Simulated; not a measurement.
# Charge state 0 of H_i (bond centre, by N) in GaN (F-43m)

How does the lattice of GaN (F-43m) respond to H_i (bond centre, by N) at charge 0, and which states lie at the filling edge? The model is a cell of 54 host atoms with 1 H put in.

Calculated with an electronic-structure code; plane-wave PAW DFT, r2SCAN and HSE06; relaxation and single points of a defect supercell.

This is a report of a sequence of runs, with most program output left out.

## 1. Set-up

The cell holds 55 atoms: 27 Ga, 27 N and 1 H. Its edges and angles: a = 9.542 Å, b = 9.542 Å, c = 9.542 Å, α = 60.0°, β = 60.0°, γ = 60.0°. It derives from GaN (space group F-43m). Nearest the centre at fractional (0.375, 0.542, 0.375): H55 at 0.00 Å, N28 at 0.97 Å, Ga33 at 0.97 Å, N32 at 2.45 Å, N16 at 2.45 Å, Ga45 at 2.45 Å, Ga29 at 2.45 Å, N34 at 2.45 Å.

Structure file:

```xyz
55
Lattice="0.0000 6.7473 6.7473 6.7473 0.0000 6.7473 6.7473 6.7473 0.0000" Properties=species:S:1:pos:R:3 pbc="T T T"
Ga    0.0000    0.0000    0.0000
N     1.1245    1.1245    1.1245
Ga    2.2491    2.2491    0.0000
N     3.3736    3.3736    1.1245
Ga    4.4982    4.4982    0.0000
N     5.6227    5.6227    1.1245
Ga    2.2491    0.0000    2.2491
N     3.3736    1.1245    3.3736
Ga    4.4981    2.2491    2.2491
N     5.6228    3.3736    3.3736
Ga    6.7473    4.4982    2.2491
N     7.8719    5.6227    3.3736
Ga    4.4982    0.0000    4.4982
N     5.6227    1.1245    5.6227
Ga    6.7473    2.2491    4.4982
N     7.8719    3.3736    5.6227
Ga    8.9964    4.4982    4.4982
N    10.1209    5.6227    5.6227
Ga    0.0000    2.2491    2.2491
N     1.1245    3.3736    3.3736
Ga    2.2491    4.4981    2.2491
N     3.3736    5.6228    3.3736
Ga    4.4982    6.7473    2.2491
N     5.6227    7.8719    3.3736
Ga    2.2491    2.2491    4.4981
N     3.3736    3.3736    5.6228
Ga    4.4981    4.4981    4.4981
N     5.6228    5.6228    5.6228
Ga    6.7473    6.7473    4.4981
N     7.8719    7.8719    5.6228
Ga    4.4982    2.2491    6.7473
N     5.6227    3.3736    7.8719
Ga    6.7473    4.4981    6.7473
N     7.8719    5.6228    7.8719
Ga    8.9964    6.7473    6.7473
N    10.1209    7.8719    7.8719
Ga    0.0000    4.4982    4.4982
N     1.1245    5.6227    5.6227
Ga    2.2491    6.7473    4.4982
N     3.3736    7.8719    5.6227
Ga    4.4982    8.9964    4.4982
N     5.6227   10.1209    5.6227
Ga    2.2491    4.4982    6.7473
N     3.3736    5.6227    7.8719
Ga    4.4981    6.7473    6.7473
N     5.6228    7.8719    7.8719
Ga    6.7473    8.9964    6.7473
N     7.8719   10.1209    7.8719
Ga    4.4982    4.4982    8.9964
N     5.6227    5.6227   10.1209
Ga    6.7473    6.7473    8.9964
N     7.8719    7.8719   10.1209
Ga    8.9964    8.9964    8.9964
N    10.1209   10.1209   10.1209
H     6.1850    5.0605    6.1850
```

The host's dielectric constants go in as inputs: 6.00 for the electrons alone, 10.56 with the ions, computed on the host (DFPT, PBEsol).

The cell's shortest repeat is 9.5 Å.

The run is spin-polarised, with the moment locked to 1 μB.

## 2. Relaxing the atoms, r2SCAN

Each atom starts 0.05 Å or so off its site in a random direction: a symmetric start keeps its symmetry, and would miss off-centre moves and Jahn–Teller distortions. Forces are taken on a 2×2×2 shifted mesh. The electron count is odd, so at least one spin is unpaired; this run locks the moment at 1 μB.

Contents of q0_M1.relax/input.yaml:

```yaml
crystal:
  lattice:
    - [0.0, 2.24909695, 2.24909695]
    - [2.24909695, 0.0, 2.24909695]
    - [2.24909695, 2.24909695, 0.0]
  atoms:
    - { symbol: Ga, position: [0.0, 0.0, 0.0] }
    - { symbol: "N", position: [0.25, 0.25, 0.25] }
  supercell: [3, 3, 3]
  defects: [{ interstitial: { symbol: H, position: [0.375, 0.541667, 0.375] } }]
basis:
  ecutwfc: 500
  xc_grid: 2
hamiltonian:
  xc: r2scan
  pseudopotentials: { kind: paw, paw: { folder: soft_1 } }
kpoints:
  mp_grid: { grid: [2, 2, 2], shift: [0.5, 0.5, 0.5] }
magnetization:
  spin_polarized: true
  initial_magnetization: 1
  spin_locking: { lock_magnetization: hard }
scf:
  occupations: { method: fixed }
  max_iter: 60
output:
  forces: true
  charged_corrections:
    epsilon: 6.0
    static_epsilon: 10.56
    defect_position: [0.375, 0.541667, 0.375]
relax:
  f_tol: 0.02
  max_steps: 60
  random_displacement: { amplitude: 0.05, seed: 4796 }
checkpoint:
  write: "../q0_M1.relax.run"
  compress: false
  write_wavefunctions: true
  write_every: 100000
```

Started as:

```
$ dft run input.yaml --threads 32 --pin off --max-ram 84787MiB --backend cuda --events-out ev --progress --plain --runs-dir out --max-vram 78GiB
```

Elapsed: 17 s, on 1 × NVIDIA GB200 with 32 threads of Arm Neoverse V2, shared host; peak memory 3.5 GiB.

Step by step:

| step | energy less that of the first step (eV) | largest force component (eV/Å) |
| --- | --- | --- |
| 1 | 0.0000 | 19.4436 |
| 2 | -5.2795 | 8.2316 |
| 3 | -7.8443 | 2.7212 |
| 4 | -8.4755 | 0.6703 |
| 5 | -8.5134 | 0.3901 |
| 6 | -8.5246 | 0.0426 |
| 7 | -8.5255 | 0.0171 |

The atoms that moved most (Å, from the sites as typed, ahead of the random displacement, the mean shift of all atoms taken out):

| atom | dx | dy | dz | length |
| --- | --- | --- | --- | --- |
| N28 | -0.276 | 0.272 | -0.276 | 0.476 |
| H55 | -0.234 | 0.235 | -0.235 | 0.406 |
| Ga33 | 0.198 | -0.194 | 0.198 | 0.341 |
| Ga27 | -0.068 | -0.009 | -0.069 | 0.097 |
| Ga45 | -0.068 | 0.067 | 0.008 | 0.096 |
| Ga29 | 0.007 | 0.067 | -0.068 | 0.096 |
| N34 | 0.067 | -0.010 | 0.067 | 0.096 |
| N16 | 0.065 | -0.065 | 0.011 | 0.092 |

The largest force component ends at 0.0171 eV/Å, within the tolerance of 0.02 eV/Å. The energy fell by 8.53 eV, counted from the randomly displaced start.

Neighbours of H55 at the end:

| atom | distance (Å) |
| --- | --- |
| N28 | 1.044 |
| Ga33 | 1.721 |
| Ga29 | 2.294 |
| Ga45 | 2.295 |
| Ga27 | 2.297 |
| N16 | 2.827 |
| N32 | 2.827 |
| N34 | 2.830 |

## 3. Levels and charges at this geometry

This run also reports how far each state near the gap is spread, and the spin density at the nuclei.

Contents of q0_M1.semi/input.yaml:

```yaml
crystal:
  checkpoint: "../q0_M1.relax.run"
  host: checkpoint
basis:
  ecutwfc: 500
  xc_grid: 2
hamiltonian:
  xc: r2scan
  pseudopotentials: { kind: paw, paw: { folder: soft_1 } }
kpoints:
  mp_grid: { grid: [2, 2, 2], shift: [0.5, 0.5, 0.5] }
magnetization:
  spin_polarized: true
  initial_magnetization: 1
  spin_locking: { lock_magnetization: hard }
scf:
  occupations: { method: fixed }
  max_iter: 60
output:
  forces: true
  charged_corrections:
    epsilon: 6.0
    static_epsilon: 10.56
    defect_position: [0.375, 0.541667, 0.375]
  eigenvalues: true
  eigenstates: { localisation: true }
  efg: {}
checkpoint:
  read: "../q0_M1.relax.run"
  write: "../q0_M1.semi.run"
  compress: false
  write_wavefunctions: false
  write_every: 100000
```

It took 5.8 s on 1 × NVIDIA GB200 with 32 threads; peak memory 2.8 GiB; 75 s of CPU time.

States next to the filling edge at the first k-point, on the run's own zero (eigenstates.tsv). The participation number counts the atoms that a state is spread over, of 55; bands count from 0.

| spin | band | energy (eV) | occupation | participation | largest share on | share |
| --- | --- | --- | --- | --- | --- | --- |
| down | 237 | 8.672 | 1.00 | 34.1 | N22 | 0.05 |
| down | 238 | 8.720 | 1.00 | 31.5 | N24 | 0.06 |
| down | 239 | 8.922 | 1.00 | 36.7 | N40 | 0.04 |
| down | 240 | 8.928 | 1.00 | 35.1 | N22 | 0.05 |
| down | 241 | 9.360 | 1.00 | 34.6 | N48 | 0.04 |
| down | 242 | 9.380 | 1.00 | 35.7 | N34 | 0.04 |
| down | 243 | 12.248 | 0.00 | 53.5 | N34 | 0.03 |
| down | 244 | 13.474 | 0.00 | 11.5 | H55 | 0.18 |
| down | 245 | 13.927 | 0.00 | 45.6 | Ga33 | 0.06 |
| down | 246 | 14.062 | 0.00 | 50.3 | Ga33 | 0.03 |
| down | 247 | 14.148 | 0.00 | 49.8 | Ga7 | 0.03 |
| up | 238 | 8.690 | 1.00 | 31.5 | N24 | 0.06 |
| up | 239 | 8.898 | 1.00 | 36.8 | N40 | 0.04 |
| up | 240 | 8.899 | 1.00 | 35.2 | N54 | 0.05 |
| up | 241 | 9.339 | 1.00 | 33.9 | N48 | 0.05 |
| up | 242 | 9.357 | 1.00 | 35.2 | N6 | 0.04 |
| up | 243 | 11.926 | 1.00 | 19.2 | H55 | 0.13 |
| up | 244 | 12.668 | 0.00 | 23.9 | Ga33 | 0.12 |
| up | 245 | 13.877 | 0.00 | 42.7 | Ga33 | 0.07 |
| up | 246 | 14.014 | 0.00 | 50.0 | Ga33 | 0.04 |
| up | 247 | 14.108 | 0.00 | 50.1 | Ga7 | 0.03 |
| up | 248 | 14.213 | 0.00 | 49.4 | Ga5 | 0.03 |

The largest moments in the atoms' spheres: N28 0.07, N34 0.06, N16 0.06, N32 0.06, Ga33 0.04, N40 0.01 μB.

Isotropic hyperfine couplings from the contact spin densities (Fermi contact term with core polarisation, no dipolar part), the largest:

| atom | isotope | distance from the centre (Å) | contact spin density (e/Å³) | A (MHz) |
| --- | --- | --- | --- | --- |
| Ga33 | 69Ga | 1.32 | 10.6 | 1685.2 |
| Ga21 | 69Ga | 4.08 | 0.549 | 87.5 |
| N28 | 14N | 1.44 | 1.67 | 80.1 |
| Ga3 | 69Ga | 4.07 | 0.498 | 79.4 |
| Ga19 | 69Ga | 4.07 | 0.497 | 79.3 |
| H55 | 1H | 0.40 | -0.0624 | -41.3 |
| N34 | 14N | 2.56 | 0.859 | 41.1 |
| N16 | 14N | 2.54 | 0.830 | 39.8 |
| N32 | 14N | 2.54 | 0.829 | 39.7 |
| Ga25 | 69Ga | 5.10 | 0.183 | 29.2 |

## 4. Levels and charges at this geometry, HSE06

Exact exchange opens the gap and lessens the self-interaction that spreads bound carriers; this run is a single point, since a relaxation would cost many times more. This run also reports how far each state near the gap is spread, and the spin density at the nuclei.

q0_M1.hybm/input.yaml, as its differences from q0_M1.semi/input.yaml of step 3:

```diff
@@ -4,6 +4,6 @@
 basis:
-  ecutwfc: 500
+  ecutwfc: 420
   xc_grid: 2
 hamiltonian:
-  xc: r2scan
+  xc: hse06
   pseudopotentials: { kind: paw, paw: { folder: soft_1 } }
@@ -28,4 +28,3 @@
 checkpoint:
-  read: "../q0_M1.relax.run"
-  write: "../q0_M1.semi.run"
+  write: "../q0_M1.hybm.run"
   compress: false
```

Run time: 46 s. Hardware: 1 × NVIDIA GB200 with 32 threads; peak memory 4.1 GiB.

Under HSE06 at a 2×2×2 shifted mesh the largest force component on this structure is 0.15 eV/Å, so it isn't at rest in these settings.

Under HSE06 at the first k-point of a 2×2×2 shifted mesh, the highest filled state is spin up, spread over 12 of 55 atoms, and the lowest empty one, 0.73 eV above it, is spin down, spread over 54 of 55 atoms.

The largest moments in the atoms' spheres: N28 0.07, N34 0.06, N16 0.05, N32 0.05, Ga33 0.04, N22 0.01 μB.

Contact couplings A = (2/3) μ0 ge μB gN μN ρs / (2S h), for each element's most abundant magnetic isotope:

| atom | isotope | distance from the centre (Å) | contact spin density (e/Å³) | A (MHz) |
| --- | --- | --- | --- | --- |
| Ga33 | 69Ga | 1.32 | 10.7 | 1710.5 |
| N28 | 14N | 1.44 | 1.81 | 86.5 |
| Ga21 | 69Ga | 4.08 | 0.446 | 71.0 |
| Ga3 | 69Ga | 4.07 | 0.429 | 68.5 |
| Ga19 | 69Ga | 4.07 | 0.429 | 68.3 |

From the caveats of place-levels on the HSE06 run of this state at a 2×2×2 shifted mesh, each cut to its opening words:

- charge 0 (1 μB): its displacements don't fall off away from the defect: farther atoms stand 0.018 Å off the host's places
- charge 0 (1 μB): flagged: stability check not made

## 5. Outcome

| Quantity | Value |
| --- | --- |
| charge | 0 |
| total moment | 1.00 μB, locked in the input |
| energy gained in the first finished relaxation of this state as set up | 8.53 eV, from the start as set up |
| largest displacement from the places given at the start (r2SCAN) | 0.48 Å |
| neighbours of H55 (r2SCAN) | N 1.04, Ga 1.72, Ga 2.29, Ga 2.30, Ga 2.30, N 2.83, N 2.83, N 2.83 Å |
| states at the filling edge (r2SCAN, 2×2×2 shifted mesh) | highest filled above lowest empty |
| largest moment in an atom's sphere (r2SCAN, 2×2×2 shifted mesh) | 0.07 μB on N28, 1.4 Å from the centre |
| highest filled state at the first k-point (HSE06, 2×2×2 shifted mesh) | spin up, spread over 12 of 55 atoms |
| lowest empty state at the first k-point (HSE06, 2×2×2 shifted mesh) | 0.73 eV above it, spin down, spread over 54 of 55 atoms |
| largest moment in an atom's sphere (HSE06, 2×2×2 shifted mesh) | 0.07 μB on N28, 1.4 Å from the centre |
| largest contact hyperfine coupling (HSE06, 2×2×2 shifted mesh) | 1710 MHz (69Ga, Ga33) |

What this shows: At charge 0 the cell relaxes by 8.53 eV from its start (a figure that depends in part on that start) in its first finished relaxation; after the last one (r2SCAN) atoms stand up to 0.48 Å from the places given at the start; at the first k-point (HSE06, 2×2×2 shifted mesh) the highest filled state is spread over 12 of 55 atoms and the lowest empty one lies 0.73 eV above it. place-levels (HSE06) holds charge 0 at 1 μB, and puts (+1/0) at 3.78 eV (no change of the lowest state) and (0/−1) at 3.07 eV (with band filling) (no change of the lowest state) above the valence top, with a gap of 3.00 eV. The energy fell by 8.526 eV from the randomly displaced start; against the sites as typed, N28 ends farthest off, by 0.48 Å, once the mean shift is taken out. Under r2SCAN at a 2×2×2 shifted mesh, the highest filled level lies above the lowest empty one, over k-points or spin channels, which fixed occupations don't describe. Under r2SCAN at a 2×2×2 shifted mesh, the place-levels run that reads this state adds a band-filling term of -0.40 eV, which it does where it finds carriers beyond a band edge of the host. Under r2SCAN the spin or a carrier reads as spread out; as far as it is, those hyperfine couplings shrink as the cell grows and aren't those of a centre alone. What this leaves open (r2SCAN results): r2SCAN makes the gap too small and tends to spread out bound carriers.

[Logs are printed without paths, hosts, clocks, repeated set-up lines and the standing remarks that a program may print on its own settings, such as how far it seeks lower states.]

[Hosts, paths, dates, database ids (printed as entryN), source tags and the programs' standing remarks are cut or masked in the printed files.]

[A defect's name tells the site on which it was built; relaxed atoms can leave that site.]

[For some hosts the program warned that the k-mesh of the response run may be too coarse for force constants and the static dielectric constant; such warnings are not shown here.]
